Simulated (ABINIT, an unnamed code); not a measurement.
**Lattice dynamics of TaC (Fm-3m) in two programs**

Aim: the phonon dispersion of TaC (Fm-3m), checked by a second program.

Program: ABINIT 10.8.3. Level of theory: DFT PBEsol, scalar-relativistic, plane waves, PseudoDojo norm-conserving pseudopotentials. Results are calculated unless marked as measured.

The database entry behind the starting cell differs from later determinations by our own check (0.1 to 0.3 % short, probably kX units), so it need not match the best structure at ambient conditions.

### Step 1. The structure

The structure is cubic, space group Fm-3m (No. 225). The conventional cell has a = 4.446 Å, b = 4.446 Å, c = 4.446 Å, α = 90.00°, β = 90.00°, γ = 90.00°. Nearest to Ta lie 6 C at 2.22 Å. C has 6 Ta at 2.22 Å nearest. Farther neighbours are not listed.

### Step 2. A probe with smearing

A first run with smearing and empty bands tells whether the crystal has a gap, which decides between fixed occupations and smearing later on.

Input file probe.abi:

```
# ground state
tolvrs 1.0d-08
prtden 1
prtwf 1

# basis, mesh and filling
ecut 37.0
ngkpt 8 8 8
nshiftk 1
shiftk 0.0 0.0 0.0
istwfk *1
occopt 7
tsmear 0.005
nband 15
nstep 100
diemac 9.0
prtebands 0
prtgsr 0

# cell and atoms
acell 5.940914847 5.940914847 5.940914847
rprim 
    0.0 0.7071067812 0.7071067812
    0.7071067812 0.0 0.7071067812
    0.7071067812 0.7071067812 0.0
ntypat 2
znucl 73 6
natom 2
typat 1 2
xred 
    0.0 0.0 0.0
    0.5 0.5 0.5
pp_dirpath "./pseudo"
pseudos "Ta.upf, C.upf"
```

On the command line:

```sh
$ OMP_NUM_THREADS=1 mpirun -n 4 abinit probe.abi > probe.log
```

Numbers of over 12 decimals in the logs are rounded to 6 here.

probe.abo, the main output file:

```text
[banners, grids, parts of the stress and lines that vanish by symmetry left out]
- input  file    -> probe.abi
- output file    -> probe.abo
- root for input  files -> probei
[...]
Symmetries : space group Fm -3 m (#225); Bravais cF (face-center cubic)
[...]
mpw =        1639          nfft =       46656          nkpt =          29
[...]
== DATASET  1 ==================================================================
[...]
cutoff_energies: {ecut:  37.0, pawecutdg:  -1.0, }
[...]
ETOT  1  -70.960704207541    -7.096E+01 1.567E-01 8.747E+02
 ETOT  2  -70.878618756804     8.209E-02 1.610E-02 1.443E+03
 ETOT  3  -71.136589270479    -2.580E-01 1.027E-02 1.098E+00
 ETOT  4  -71.136900758441    -3.115E-04 2.988E-03 2.919E-01
 ETOT  5  -71.136863274947     3.748E-05 1.652E-03 3.733E-01
 ETOT  6  -71.136929036081    -6.576E-05 9.018E-04 4.264E-02
 ETOT  7  -71.136937272963    -8.237E-06 2.432E-04 1.125E-03
 ETOT  8  -71.136937493802    -2.208E-07 2.333E-04 4.244E-06
 ETOT  9  -71.136937494640    -8.384E-10 8.767E-05 6.213E-09
 At SCF step    9       vres2   =  6.21E-09 < tolvrs=  1.00E-08 =>converged.
[...]
sigma(1 1)=  5.85460374E-05  sigma(3 2)=  0.00000000E+00
  sigma(2 2)=  5.85460374E-05  sigma(3 1)=  0.00000000E+00
  sigma(3 3)=  5.85460374E-05  sigma(2 1)=  0.00000000E+00
[...]
convergence: {deltae: -8.384E-10, res2:  6.213E-09, residm:  8.767E-05, diffor: null, }
etotal    :  -7.11369375E+01
[...]
sigma(1 1)=  5.85460374E-05  sigma(3 2)=  0.00000000E+00
  sigma(2 2)=  5.85460374E-05  sigma(3 1)=  0.00000000E+00
  sigma(3 3)=  5.85460374E-05  sigma(2 1)=  0.00000000E+00
[...]
- sigma(1 1)=  1.72248389E+00  sigma(3 2)=  0.00000000E+00
- sigma(2 2)=  1.72248389E+00  sigma(3 1)=  0.00000000E+00
- sigma(3 3)=  1.72248389E+00  sigma(2 1)=  0.00000000E+00
[...]
fcart     -0.0000000000E+00 -0.0000000000E+00 -0.0000000000E+00
           strten      5.8546037422E-05  5.8546037422E-05  5.8546037422E-05
================================================================================

[key lines of the parts left out:]
pressure_GPa:  -1.7225E+00
```

It took 7.4 s on 4 MPI ranks of Arm Neoverse V2, shared host; 29 s of CPU time.

This step gave:

| Quantity | Value |
| --- | --- |
| volume per atom | 10.99 Å³ |
| pressure | -1.722 GPa |
| gap on the k-mesh | 0 eV |

No gap opens on this mesh, so smearing is kept; the printed pressure holds the stress of the finite basis too.

### Step 3. Relaxing the cell and atoms

The harmonic expansion needs vanishing forces, and a free crystal bears no stress, so cell and atoms are brought to rest. Stress is more sensitive to the basis than forces are: the last 3 Ha under the cutoff are smoothed with ecutsm, and the cutoff is raised above that of the later runs.

Input file relax.abi:

```
# relaxation
ionmov 2
optcell 2
dilatmx 1.08
ntime 40
tolmxf 1.0d-05
tolvrs 1.0d-14
prtwf 0
prtden 0
chksymtnons 0

# basis, mesh and filling
ecut 46.0
ecutsm 3.0
ngkpt 10 10 10
nshiftk 1
shiftk 0.0 0.0 0.0
istwfk *1
occopt 7
tsmear 0.01
nband 15
nstep 100
diemac 1000000.0
prtebands 0
prtgsr 0

# cell and atoms
acell 5.940914847 5.940914847 5.940914847
rprim 
    0.0 0.7071067812 0.7071067812
    0.7071067812 0.0 0.7071067812
    0.7071067812 0.7071067812 0.0
ntypat 2
znucl 73 6
natom 2
typat 1 2
xred 
    0.0 0.0 0.0
    0.5 0.5 0.5
pp_dirpath "./pseudo"
pseudos "Ta.upf, C.upf"
```

On the command line:

```sh
$ OMP_NUM_THREADS=1 mpirun -n 4 abinit relax.abi > relax.log
```

relax.abo, the main output file:

```text
[banners, grids, parts of the stress and lines that vanish by symmetry left out]
- input  file    -> relax.abi
- output file    -> relax.abo
- root for input  files -> relaxi
[...]
Symmetries : space group Fm -3 m (#225); Bravais cF (face-center cubic)
[...]
mpw =        2812          nfft =       64000          nkpt =          47
[...]
== DATASET  1 ==================================================================
[...]
cutoff_energies: {ecut:  46.0, pawecutdg:  -1.0, }
[...]
ETOT  1  -70.959941412757    -7.096E+01 1.536E-01 1.211E+03
 ETOT  2  -70.918293943599     4.165E-02 3.033E-02 1.670E+03
 ETOT  3  -71.137281558396    -2.190E-01 5.089E-02 1.180E+00
 ETOT  4  -71.137681885694    -4.003E-04 9.424E-03 2.489E-01
 ETOT  5  -71.137681994887    -1.092E-07 2.939E-03 1.553E-01
[...]
At SCF step   12       vres2   =  2.75E-18 < tolvrs=  1.00E-14 =>converged.
[...]
sigma(1 1)=  5.06989744E-05  sigma(3 2)=  0.00000000E+00
  sigma(2 2)=  5.06989744E-05  sigma(3 1)=  0.00000000E+00
  sigma(3 3)=  5.06989744E-05  sigma(2 1)=  0.00000000E+00
[...]
convergence: {deltae:  7.390E-13, res2:  2.751E-18, residm:  2.565E-04, diffor: null, }
etotal    :  -7.11377047E+01
[...]
ETOT  1  -71.137654350991    -7.114E+01 7.652E-04 6.990E-01
[...]
At SCF step    8       vres2   =  1.38E-15 < tolvrs=  1.00E-14 =>converged.
[...]
sigma(1 1)= -2.02097799E-06  sigma(3 2)=  0.00000000E+00
  sigma(2 2)= -2.02097799E-06  sigma(3 1)=  0.00000000E+00
  sigma(3 3)= -2.02097799E-06  sigma(2 1)=  0.00000000E+00
[...]
convergence: {deltae:  1.151E-12, res2:  1.376E-15, residm:  1.205E-05, diffor: null, }
etotal    :  -7.11377212E+01
[...]
ETOT  1  -71.137721121945    -7.114E+01 3.877E-06 1.016E-03
[...]
ETOT  6  -71.137721218805     4.263E-13 5.561E-07 1.455E-12
 ETOT  7  -71.137721218806    -5.969E-13 2.327E-07 1.466E-15
 At SCF step    7       vres2   =  1.47E-15 < tolvrs=  1.00E-14 =>converged.
[...]
sigma(1 1)=  1.11727391E-08  sigma(3 2)=  0.00000000E+00
  sigma(2 2)=  1.11727391E-08  sigma(3 1)=  0.00000000E+00
  sigma(3 3)=  1.11727391E-08  sigma(2 1)=  0.00000000E+00
[...]
convergence: {deltae: -5.969E-13, res2:  1.466E-15, residm:  2.327E-07, diffor: null, }
etotal    :  -7.11377212E+01
[...]
At Broyd/MD step   3, gradients are converged :
[...]
sigma(1 1)=  1.11727391E-08  sigma(3 2)=  0.00000000E+00
  sigma(2 2)=  1.11727391E-08  sigma(3 1)=  0.00000000E+00
  sigma(3 3)=  1.11727391E-08  sigma(2 1)=  0.00000000E+00
[...]
- sigma(1 1)=  3.28713333E-04  sigma(3 2)=  0.00000000E+00
- sigma(2 2)=  3.28713333E-04  sigma(3 1)=  0.00000000E+00
- sigma(3 3)=  3.28713333E-04  sigma(2 1)=  0.00000000E+00
[...]
fcart     -0.0000000000E+00 -0.0000000000E+00 -0.0000000000E+00
           strten      1.1172739112E-08  1.1172739105E-08  1.1172739109E-08
================================================================================

[key lines of the parts left out:]
pressure_GPa:  -3.2871E-04
Total energy (etotal) [Ha]= -7.11377212188057E+01
```

Elapsed: 41 s, on 4 MPI ranks; 2.7 min of CPU time.

Relaxation path:

| step | energy less that of the first step (eV) | largest force (eV/Å) | volume (Å³) |
| --- | --- | --- | --- |
| 1 | 0.0000 | 0.0000 | 21.97 |
| 2 | -0.0004 | 0.0000 | 21.87 |
| 3 | -0.0005 | 0.0000 | 21.87 |

| conventional cell, symmetrised | before | after | change |
| --- | --- | --- | --- |
| a (Å) | 4.446 | 4.439 | -0.1 % |
| b (Å) | 4.446 | 4.439 | -0.1 % |
| c (Å) | 4.446 | 4.439 | -0.1 % |
| volume (Å³/atom) | 10.99 | 10.94 | -0.4 % |

The relaxed structure:

```xyz
2
Lattice="0.0000 2.2197 2.2197 2.2197 0.0000 2.2197 2.2197 2.2197 0.0000" Properties=species:S:1:pos:R:3 pbc="T T T"
Ta    0.0000    0.0000    0.0000
C     2.2197    2.2197    2.2197
```

Read from the output:

| Item | Value |
| --- | --- |
| volume per atom | 10.94 Å³ |
| pressure | -3.29e-4 GPa |

The volume changes by -0.4 % in this run and stands -0.4 % from the first cell.

### Step 4. Ground state

The response is built on these wavefunctions, so the potential is converged far more tightly than an energy would need. Smearing stays on, as the first look found no gap above 0.3 eV.

Input file gs.abi:

```
# ground state
tolvrs 1.0d-16
prtden 1
prtwf 1

# basis, mesh and filling
ecut 37.0
ngkpt 10 10 10
nshiftk 1
shiftk 0.0 0.0 0.0
istwfk *1
occopt 7
tsmear 0.01
nband 15
nstep 100
diemac 1000000.0
prtebands 0
prtgsr 0

# cell and atoms
acell 5.932223766 5.932223766 5.932223766
rprim 
    0.0 0.7071067812 0.7071067812
    0.7071067812 0.0 0.7071067812
    0.7071067812 0.7071067812 0.0
ntypat 2
znucl 73 6
natom 2
typat 1 2
xred 
    0.0 0.0 0.0
    0.5 0.5 0.5
pp_dirpath "./pseudo"
pseudos "Ta.upf, C.upf"
```

On the command line:

```sh
$ OMP_NUM_THREADS=1 mpirun -n 4 abinit gs.abi > gs.log
```

gs.abo, the main output file:

```text
[banners, grids, parts of the stress and lines that vanish by symmetry left out]
- input  file    -> gs.abi
- output file    -> gs.abo
- root for input  files -> gsi
[...]
Symmetries : space group Fm -3 m (#225); Bravais cF (face-center cubic)
[...]
mpw =        1604          nfft =       46656          nkpt =          47
[...]
== DATASET  1 ==================================================================
[...]
cutoff_energies: {ecut:  37.0, pawecutdg:  -1.0, }
[...]
ETOT  1  -70.962969677763    -7.096E+01 1.169E-01 8.729E+02
 ETOT  2  -70.924585863155     3.838E-02 2.404E-02 1.186E+03
 ETOT  3  -71.137251997051    -2.127E-01 1.854E-02 9.609E-01
 ETOT  4  -71.137559772562    -3.078E-04 1.181E-02 1.349E-01
 ETOT  5  -71.137556116517     3.656E-06 2.261E-03 1.023E-01
[...]
ETOT 11  -71.137576601974    -6.395E-13 2.309E-03 3.806E-14
 ETOT 12  -71.137576601974     1.705E-13 8.519E-04 7.055E-19
 At SCF step   12       vres2   =  7.05E-19 < tolvrs=  1.00E-16 =>converged.
[...]
sigma(1 1)=  9.81462802E-06  sigma(3 2)=  0.00000000E+00
  sigma(2 2)=  9.81462802E-06  sigma(3 1)=  0.00000000E+00
  sigma(3 3)=  9.81462802E-06  sigma(2 1)=  0.00000000E+00
[...]
convergence: {deltae:  1.705E-13, res2:  7.055E-19, residm:  8.519E-04, diffor: null, }
etotal    :  -7.11375766E+01
[...]
sigma(1 1)=  9.81462802E-06  sigma(3 2)=  0.00000000E+00
  sigma(2 2)=  9.81462802E-06  sigma(3 1)=  0.00000000E+00
  sigma(3 3)=  9.81462802E-06  sigma(2 1)=  0.00000000E+00
[...]
- sigma(1 1)=  2.88756326E-01  sigma(3 2)=  0.00000000E+00
- sigma(2 2)=  2.88756326E-01  sigma(3 1)=  0.00000000E+00
- sigma(3 3)=  2.88756326E-01  sigma(2 1)=  0.00000000E+00
[...]
fcart     -0.0000000000E+00 -0.0000000000E+00 -0.0000000000E+00
           strten      9.8146280163E-06  9.8146280163E-06  9.8146280163E-06
================================================================================

[key lines of the parts left out:]
pressure_GPa:  -2.8876E-01
```

It took 12 s on 4 MPI ranks.

This step gave:

* pressure: -0.2888 GPa

The cell stands at -0.29 GPa: the relaxation ran with a smoothed and higher cutoff, and the difference is a stress of the finite basis.

(Part 1 of 4 ends here.)

[Host names and launcher messages were left out of these logs when they were recorded.]

[Logs are printed without paths, hosts, clocks, repeated set-up lines and the standing remarks that a program may print on its own settings, such as how far it seeks lower states.]

[Hosts, paths, dates, database ids (printed as entryN), source tags and the programs' standing remarks are cut or masked in the printed files.]
